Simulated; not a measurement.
# Tc of YbAs (Fm-3m) from its phonons

Aim: the phonon-mediated transition temperature of YbAs (Fm-3m) at ambient pressure, over a range of μ*. The cell shown first is a relaxed one, from steps not shown here.

Method: DFT PBE, scalar-relativistic, plane waves, PAW.

### 1. The cell after earlier relaxation steps

It takes space group Fm-3m (No. 225, cubic). The conventional cell has a = 5.806 Å, b = 5.806 Å, c = 5.806 Å, α = 90.00°, β = 90.00°, γ = 90.00°. Yb has 6 As at 2.90 Å nearest. Nearest to As lie 6 Yb at 2.90 Å. Farther neighbours are not listed.

### 2. Resistivity: q 2×2×2, k 6×6×6, scattering 12×12×12

The run that gives the couplings also evaluates McMillan's and Allen and Dynes's formulas and, where asked, the Eliashberg equations, over a range of μ*.

Input file input.yaml:

```yaml
crystal:
  lattice:
    - [0.0, 2.9027677777, 2.9027677777]
    - [2.9027677777, 0.0, 2.9027677777]
    - [2.9027677777, 2.9027677777, 0.0]
  atoms:
    - { symbol: Yb, position: [0.0, 0.0, 0.0] }
    - { symbol: As, position: [0.5, 0.5, 0.5] }
kpoints:
  mp_grid: { grid: [6, 6, 6] }
hamiltonian:
  xc: pbe
scf:
  occupations: { method: methfessel_paxton, width: 0.2 }
output:
  eigenvalues: true
phonons:
  method: dfpt
  qmesh: [2, 2, 2]
  temperatures: { t_max: 1000, t_step: 50 }
  qpath:
    path:
      - [[0.0, 0.0, 0.0], [0.5, 0.0, 0.5], [0.625, 0.25, 0.625]]
      - [[0.375, 0.375, 0.75], [0.0, 0.0, 0.0], [0.5, 0.5, 0.5], [0.5, 0.25, 0.75], [0.5, 0.0, 0.5]]
    npoints: 10
  electrical_resistivity:
    mesh: [12, 12, 12]
    temperatures: [20.0, 50.0, 77.0, 100.0, 150.0, 200.0, 300.0, 400.0, 600.0, 800.0]
  superconductivity: { mesh: [12, 12, 12] }
```

On the command line:

```sh
$ dft run input.yaml --threads 4 --pin off --max-ram 10240MiB --backend cpu --events-out ev --progress --plain --runs-dir out
```

Numbers of over 12 decimals in the logs are rounded to 6 here.

Output:

```text
Engine: dft, aarch64-unknown-linux-gnu
Pseudopotentials: kind: paw
Pseudopotential: Yb, paw, valence charge 24, recommended cutoff 420 eV (normal), Yb.paw
Pseudopotential: As, paw, valence charge 15, recommended cutoff 420 eV (normal), As.paw
Functional definition: PBE
  parameter kappa = 0.804
  parameter beta = 0.066725
  exchange = pbe_x(kappa = kappa, mu = beta*pi^2/3)
  correlation = pbe_c(beta = beta)
Crystal: 2 atoms, lattice volume = 48.918 Å³
Basis set: ecut = 420 eV, 941 PW (Γ), exchange–correlation on 60×60×60 points (8 copies of the dense FFT grid, shifted against one another)
Bands: 24, of which v1, the nominal top of the filled ones, is band 20 counted from 1 (19 counted from 0)
Symmetry: 48 space group operations
k-points: 16 of 216
Non-local potential: Yb, projectors of the file, l = 0: 3, l = 1: 2, l = 2: 2, l = 3: 3
Non-local potential: As, projectors of the file, l = 0: 2, l = 1: 2, l = 2: 3, l = 3: 1
PAW form: soft (Blöchl's): semilocal exchange-correlation on the pseudo side does not see the compensation charge
PAW one-centre angular grid: Yb, 590 points (default); XC on 64 Gauss nodes
PAW one-centre angular grid: As, 590 points (default); XC on 64 Gauss nodes
Initial density: superposition of atomic densities (chi_scale 0.1, normalization cell)
Initial wavefunctions: pseudopotential atomic-orbital guess
Functional: x = pbe(κ = 0.804, μ = 0.219515), c = pbe(β = 0.066725)
SCF iter   1: F=—  HF=-18654.157613 eV  |F-HF|=—  |Δ(HF+E_count)|=         —  Δρ=1.15e-1  dr2=6.91e0  ethr=3.10e-3  ⟨swp⟩=4.6  Hψ=1515  notcnv=0
preconditioner: auto → Kerker (q_TF=auto, 2.627 Å⁻¹)  [metal: Δε(μ)=0.082 eV  Ē_g=10.360 eV  σ=0.200 eV  W_gap=0.32  n_scr=14 (ndim 8)  ℏωp=27.6 eV  f_vac=0.000  D(μ)=21.09/eV (n_scr^D=536)]
SCF iter   2: F=—  HF=-18653.531233 eV  |F-HF|=—  |Δ(HF+E_count)|=   6.26e-1  S|Δr|=    0.00e0  Δρ=4.62e-2  dr2=1.34e0  ethr=3.10e-3  ⟨swp⟩=2.6  Hψ=710  notcnv=0
SCF iter   3: F=—  HF=-18653.390917 eV  |F-HF|=—  |Δ(HF+E_count)|=   1.40e-1  S|Δr|=    0.00e0  Δρ=1.45e-2  dr2=6.32e-2  ethr=3.10e-3  ⟨swp⟩=2.0  Hψ=559  notcnv=0
SCF iter   4: F=—  HF=-18653.397206 eV  |F-HF|=—  |Δ(HF+E_count)|=   6.29e-3  S|Δr|=    0.00e0  Δρ=8.15e-3  dr2=4.59e-2  ethr=1.62e-4  ⟨swp⟩=2.0  Hψ=699  notcnv=0
SCF iter   5: F=—  HF=-18653.400492 eV  |F-HF|=—  |Δ(HF+E_count)|=   3.29e-3  S|Δr|=    0.00e0  Δρ=8.03e-3  dr2=2.46e-2  ethr=1.18e-4  ⟨swp⟩=2.1  Hψ=486  notcnv=0
SCF iter   6: F=—  HF=-18653.400768 eV  |F-HF|=—  |Δ(HF+E_count)|=   2.76e-4  S|Δr|=    0.00e0  Δρ=9.78e-3  dr2=4.12e-2  ethr=6.30e-5  ⟨swp⟩=1.0  Hψ=504  notcnv=0
SCF iter   7: F=—  HF=-18653.398242 eV  |F-HF|=—  |Δ(HF+E_count)|=   2.53e-3  S|Δr|=    0.00e0  Δρ=5.67e-3  dr2=1.55e-2  ethr=6.30e-5  ⟨swp⟩=2.0  Hψ=641  notcnv=0
SCF iter   8: F=—  HF=-18653.397264 eV  |F-HF|=—  |Δ(HF+E_count)|=   9.78e-4  S|Δr|=    0.00e0  Δρ=2.23e-3  dr2=1.89e-3  ethr=3.97e-5  ⟨swp⟩=1.0  Hψ=384  notcnv=0
SCF iter   9: F=—  HF=-18653.397239 eV  |F-HF|=—  |Δ(HF+E_count)|=   2.46e-5  S|Δr|=    0.00e0  Δρ=1.52e-3  dr2=1.30e-3  ethr=4.85e-6  ⟨swp⟩=2.0  Hψ=513  notcnv=0
SCF iter  10: F=—  HF=-18653.397179 eV  |F-HF|=—  |Δ(HF+E_count)|=   6.04e-5  S|Δr|=    0.00e0  Δρ=9.56e-4  dr2=5.29e-4  ethr=3.35e-6  ⟨swp⟩=1.1  Hψ=388  notcnv=0
[...]
SCF 1 converged in 16 iterations: F = -18653.397143 eV  dr2 = 5.13e-12
  greatest PAW one-centre occupation: 0.999 electrons in one spin orbital (limit 2), on the As atom at site 1 (counted from 0), in its partial waves of l = 2
phonons: the bands overlap, so this run is a metal and interpolates without the dipole-dipole term. If the crystal is really an insulator or semiconductor, its LO-TO splitting is missing
NSCF: frozen V_eff on 16 k-points
NSCF: frozen V_eff on 30 k-points
DFPT response loops at q = (0, 0, 0) (fractional): preconditioner auto → Kerker (q_TF=auto, 2.627 Å⁻¹) (partly filled bands, converged f_vac=0.000); β = 1.00, the filter's whole step (`scf.mixing.beta` (0.50) is not read by the response loops under this deck's `scf.mixing.preconditioner`; to damp them name `kerker` or `kerker_dos`, under which they read `scf.mixing.beta`, and type it under 1.00, their step now; both keys bind the ground state too); Broyden in place of MSR1
NSCF: frozen V_eff on 136 k-points
DFPT response loops at q = (0, 0, -0.5) (fractional): mixed as the last ones told, above
NSCF: frozen V_eff on 92 k-points
DFPT response loops at q = (0, -0.5, -0.5) (fractional): mixed as the last ones told, above
[...]
SCF iter   7: F=—  HF=-18653.398242 eV  |F-HF|=—  |Δ(HF+E_count)|=   2.53e-3  S|Δr|=    0.00e0  Δρ=5.67e-3  dr2=1.55e-2  ethr=6.30e-5  ⟨swp⟩=2.0  Hψ=641  notcnv=0
SCF iter   8: F=—  HF=-18653.397264 eV  |F-HF|=—  |Δ(HF+E_count)|=   9.78e-4  S|Δr|=    0.00e0  Δρ=2.23e-3  dr2=1.89e-3  ethr=3.97e-5  ⟨swp⟩=1.0  Hψ=384  notcnv=0
SCF iter   9: F=—  HF=-18653.397239 eV  |F-HF|=—  |Δ(HF+E_count)|=   2.46e-5  S|Δr|=    0.00e0  Δρ=1.52e-3  dr2=1.30e-3  ethr=4.85e-6  ⟨swp⟩=2.0  Hψ=513  notcnv=0
SCF iter  10: F=—  HF=-18653.397179 eV  |F-HF|=—  |Δ(HF+E_count)|=   6.04e-5  S|Δr|=    0.00e0  Δρ=9.56e-4  dr2=5.29e-4  ethr=3.35e-6  ⟨swp⟩=1.1  Hψ=388  notcnv=0
SCF iter  11: F=—  HF=-18653.397148 eV  |F-HF|=—  |Δ(HF+E_count)|=   3.06e-5  S|Δr|=    0.00e0  Δρ=3.50e-4  dr2=6.99e-5  ethr=1.36e-6  ⟨swp⟩=1.5  Hψ=408  notcnv=0
SCF iter  12: F=—  HF=-18653.397142 eV  |F-HF|=—  |Δ(HF+E_count)|=   5.98e-6  S|Δr|=    0.00e0  Δρ=4.20e-5  dr2=1.04e-6  ethr=1.79e-7  ⟨swp⟩=1.9  Hψ=488  notcnv=0
SCF iter  13: F=—  HF=-18653.397143 eV  |F-HF|=—  |Δ(HF+E_count)|=   1.42e-6  S|Δr|=    0.00e0  Δρ=4.61e-6  dr2=8.39e-9  ethr=2.67e-9  ⟨swp⟩=2.1  Hψ=633  notcnv=0
SCF iter  14: F=—  HF=-18653.397143 eV  |F-HF|=—  |Δ(HF+E_count)|=   9.62e-9  S|Δr|=    0.00e0  Δρ=2.49e-6  dr2=4.38e-9  ethr=2.15e-11  ⟨swp⟩=3.1  Hψ=846  notcnv=0
SCF iter  15: F=—  HF=-18653.397143 eV  |F-HF|=—  |Δ(HF+E_count)|=  1.89e-10  S|Δr|=    0.00e0  Δρ=5.08e-7  dr2=7.05e-11  ethr=1.12e-11  ⟨swp⟩=2.6  Hψ=627  notcnv=0
SCF iter  16: F=-18653.397143 eV  HF=-18653.397143 eV  |F-HF|=7.28e-12  |Δ(HF+E_count)|=  3.64e-12  S|Δr|=    0.00e0  Δρ=1.25e-7  dr2=5.13e-12  ethr=1.00e-12  ⟨swp⟩=3.0  Hψ=1528  notcnv=0
SCF 2 converged in 16 iterations: F = -18653.397143 eV  dr2 = 5.13e-12
NSCF: frozen V_eff on 16 k-points
NSCF: frozen V_eff on 16 k-points
[...]
SCF converged after 16 iterations
Stability not checked: this state was not tested for a lower state beside it, because cold or Methfessel-Paxton smearing, or corrected tetrahedra, fill the levels in a way that the test cannot read (fill_not_monotonic; see scf.lower_state_search)
[...]
T (K)       trace/3  mesh converged            xx            yy            zz    lowest order   relaxation time
     20.00     4.4208e-2              no     4.4208e-2     4.4208e-2     4.4208e-2       7.2305e-2         5.8432e-2
     50.00     8.0376e-1              no     8.0376e-1     8.0376e-1     8.0376e-1        1.0305e0         8.3318e-1
     77.00      2.0761e0              no      2.0761e0      2.0761e0      2.0761e0        2.4254e0          2.0830e0
    100.00      3.2396e0              no      3.2396e0      3.2396e0      3.2396e0        3.6669e0          3.2301e0
    150.00      5.6771e0              no      5.6771e0      5.6771e0      5.6771e0        6.2985e0          5.6437e0
    200.00      8.0026e0              no      8.0026e0      8.0026e0      8.0026e0        8.8481e0          7.9502e0
    300.00      1.2540e1              no      1.2540e1      1.2540e1      1.2540e1        1.3873e1          1.2450e1
    400.00      1.7095e1              no      1.7095e1      1.7095e1      1.7095e1        1.8954e1          1.6962e1
    600.00      2.6637e1              no      2.6637e1      2.6637e1      2.6637e1        2.9619e1          2.6381e1
    800.00      3.7035e1              no      3.7035e1      3.7035e1      3.7035e1        4.1242e1          3.6593e1
  mean free path at 20 K (of a tensor a third of its trace): 2668 nm by what each carries, 2116 by the Fermi surface alone
  Hall coefficient in a weak field at 20 K (a third of the trace): 2.685e-10 m³/C (how far it moves between the two finest meshes is not known); by each state's relaxation time: 2.734e-10 m³/C; by a constant relaxation time: 2.129e-10 m³/C
  mean free path at 50 K (of a tensor a third of its trace): 143 nm by what each carries, 116 by the Fermi surface alone
  Hall coefficient in a weak field at 50 K (a third of the trace): 2.838e-10 m³/C (how far it moves between the two finest meshes is not known); by each state's relaxation time: 2.751e-10 m³/C; by a constant relaxation time: 2.130e-10 m³/C
  mean free path at 77 K (of a tensor a third of its trace): 52.1 nm by what each carries, 45.1 by the Fermi surface alone
  Hall coefficient in a weak field at 77 K (a third of the trace): 2.676e-10 m³/C (how far it moves between the two finest meshes is not known); by each state's relaxation time: 2.585e-10 m³/C; by a constant relaxation time: 2.135e-10 m³/C
  mean free path at 100 K (of a tensor a third of its trace): 32.5 nm by what each carries, 28.9 by the Fermi surface alone
  Hall coefficient in a weak field at 100 K (a third of the trace): 2.589e-10 m³/C (how far it moves between the two finest meshes is not known); by each state's relaxation time: 2.500e-10 m³/C; by a constant relaxation time: 2.140e-10 m³/C
  mean free path at 150 K (of a tensor a third of its trace): 18.1 nm by what each carries, 16.5 by the Fermi surface alone
  Hall coefficient in a weak field at 150 K (a third of the trace): 2.525e-10 m³/C (how far it moves between the two finest meshes is not known); by each state's relaxation time: 2.436e-10 m³/C; by a constant relaxation time: 2.158e-10 m³/C
  mean free path at 200 K (of a tensor a third of its trace): 12.8 nm by what each carries, 11.7 by the Fermi surface alone
  Hall coefficient in a weak field at 200 K (a third of the trace): 2.521e-10 m³/C (how far it moves between the two finest meshes is not known); by each state's relaxation time: 2.433e-10 m³/C; by a constant relaxation time: 2.182e-10 m³/C
  mean free path at 300 K (of a tensor a third of its trace): 8.25 nm by what each carries, 7.46 by the Fermi surface alone
  Hall coefficient in a weak field at 300 K (a third of the trace): 2.569e-10 m³/C (how far it moves between the two finest meshes is not known); by each state's relaxation time: 2.484e-10 m³/C; by a constant relaxation time: 2.251e-10 m³/C
  mean free path at 400 K (of a tensor a third of its trace): 6.16 nm by what each carries, 5.47 by the Fermi surface alone
  Hall coefficient in a weak field at 400 K (a third of the trace): 2.667e-10 m³/C (how far it moves between the two finest meshes is not known); by each state's relaxation time: 2.584e-10 m³/C; by a constant relaxation time: 2.354e-10 m³/C
  mean free path at 600 K (of a tensor a third of its trace): 4.23 nm by what each carries, 3.51 by the Fermi surface alone
  Hall coefficient in a weak field at 600 K (a third of the trace): 3.019e-10 m³/C (how far it moves between the two finest meshes is not known); by each state's relaxation time: 2.944e-10 m³/C; by a constant relaxation time: 2.666e-10 m³/C
  mean free path at 800 K (of a tensor a third of its trace): 3.38 nm by what each carries, 2.53 by the Fermi surface alone
  Hall coefficient in a weak field at 800 K (a third of the trace): 3.595e-10 m³/C (how far it moves between the two finest meshes is not known); by each state's relaxation time: 3.528e-10 m³/C; by a constant relaxation time: 3.087e-10 m³/C
  the resistivity times a path that all electrons share, by the Fermi surface of the deck's mesh alone (a third of the trace): 9.355e-16 Ω·m²
  not converged in the mesh (λ; λ_tr; the resistivity at 20 K by 10.39 %; the resistivity at 50 K by 17.96 %; the resistivity at 77 K by 20.56 %; the resistivity at 100 K by 21.27 %; the resistivity at 150 K by 21.78 %; the resistivity at 200 K by 21.94 %; the resistivity at 300 K by 21.95 %; the resistivity at 400 K by 21.77 %; the resistivity at 600 K by 21.34 %; the resistivity at 800 K by 20.63 %): between neighb [...]
  vibrations of 8 cells: unjudged by the run; compare a larger repeat
  the changes of the potential over all sites missed a rigid shift's by 0.00 % (the site terms' by 0.04 %)
--- Superconductivity: potentials and phonons of a 2×2×2 supercell ---
           mesh         λ    ħω_log (meV)  μ* declared at (meV)
       12×12×12    0.1599          12.901               15.109
          6×6×6    0.1163          13.050               15.071
          3×3×3    0.0598          12.967               14.574
  λ by the species' shares of the modes' patterns: Yb 0.0724, As 0.0875
  with the Fermi level up to 20.6 meV (the hardest mode) off, states and modes as they are: density of states 1.6742 to 1.9114 /eV of one spin and cell, λ 0.1545 to 0.1648
  transition temperature on the deck's mesh (K), isotropic and anisotropic, restricted to the Fermi surface (FSR) and over the full bandwidth (FBW), and the last with the density of states resolved in a narrower window:
        μ*   McMillan   Allen–Dynes      iso. FSR      iso. FBW    aniso. FSR    aniso. FBW  narrow window
      0.08      0.000         0.000    none_found    none_found    none_found    none_found     none_found
      0.10      0.000         0.000    none_found    none_found    none_found    none_found     none_found
      0.12      0.000         0.000    none_found    none_found    none_found    none_found     none_found
      0.13      0.000         0.000    none_found    none_found    none_found    none_found     none_found
      0.14      0.000         0.000    none_found    none_found    none_found    none_found     none_found
      0.16          -             -    none_found    none_found    none_found    none_found     none_found
      0.20          -             -    none_found    none_found    none_found    none_found     none_found
  none_found: no transition down to 0.1 K
  isotope coefficients −∂ln Tc/∂ln M under μ* = 0.13, the force constants as they are, of the isotropic transitions restricted to the Fermi surface and over the full bandwidth: Yb - and -, As - and -
  not converged in the mesh (λ): between neighbouring meshes, the two finest first, λ moves by 27.28 % and 48.59 % and the anisotropic transition temperature over the full bandwidth at μ* = 0.13 by nothing (neither mesh has one) and nothing (neither mesh has one); converged means that the two finest part by at most 2.00 % and 5.00 %
  vibrations of 8 cells: unjudged by the run; compare a larger repeat
  the changes of the potential over all sites missed a rigid shift's by 0.00 % (the site terms' by 0.04 %)
[key lines of the parts left out:]
Free energy (F): -18653.397143 eV
Fermi energy:    11.499684 eV
```

Elapsed: 82 s, on 4 threads of Arm Neoverse V2, shared host; peak memory 1.8 GiB; 4.9 min of CPU time.

The column dr2 measures how far the density is from self-consistency, as an energy; F and HF (Harris–Foulkes) agree once it is small.

This step gave:

```
volume per atom                                                                : 24.46 Å³
metallic on mesh                                                               : yes
gap on the k-mesh                                                              : 0 eV
zero point energy                                                              : 0.04239 eV/cell
share of imaginary modes in the plain interpolation between solved wavevectors : 0
highest frequency, solved or plainly interpolated                              : 166.2 cm⁻¹
Debye temperature (second moment)                                              : 224 K
resistivity at 300 K                                                           : 12.54 μΩ cm
coupling constant λ                                                            : 0.1599
density of states at the Fermi level                                           : 1.773 states/eV a spin and cell
log mean phonon energy ħω_log                                                  : 12.9 meV
transport coupling constant λ_tr                                               : 0.1858, 0.1858, 0.1858 (xx, yy, zz)
Drude plasma energy                                                            : 3.996, 3.996, 3.996 eV (xx, yy, zz)
resistivity times mean free path                                               : 9.355, 9.355, 9.355 × 10⁻¹⁶ Ω m² (xx, yy, zz)
second-moment phonon energy ħω₂                                                : 15.11 meV
coupling λ by branch                                                           : 0.029, 0.0236, 0.02, 0.0379, 0.0281, 0.0214 (branches by rank of frequency)
```

An empty cell: under 1 mK by a formula, or no transition down to the floor of the Eliashberg search. Transition temperatures:

```tsv
μ*	McMillan Tc (K)	Allen–Dynes Tc (K)
0.08	-	-
0.1	-	-
0.12	-	-
0.13	-	-
0.14	-	-
0.16	-	-
0.2	-	-
```

(Continued in part 2 of 2.)

[Logs are printed without paths, hosts, clocks, repeated set-up lines and the standing remarks that a program may print on its own settings, such as how far it seeks lower states.]

[Hosts, paths, dates, database ids (printed as entryN), source tags and the programs' standing remarks are cut or masked in the printed files.]
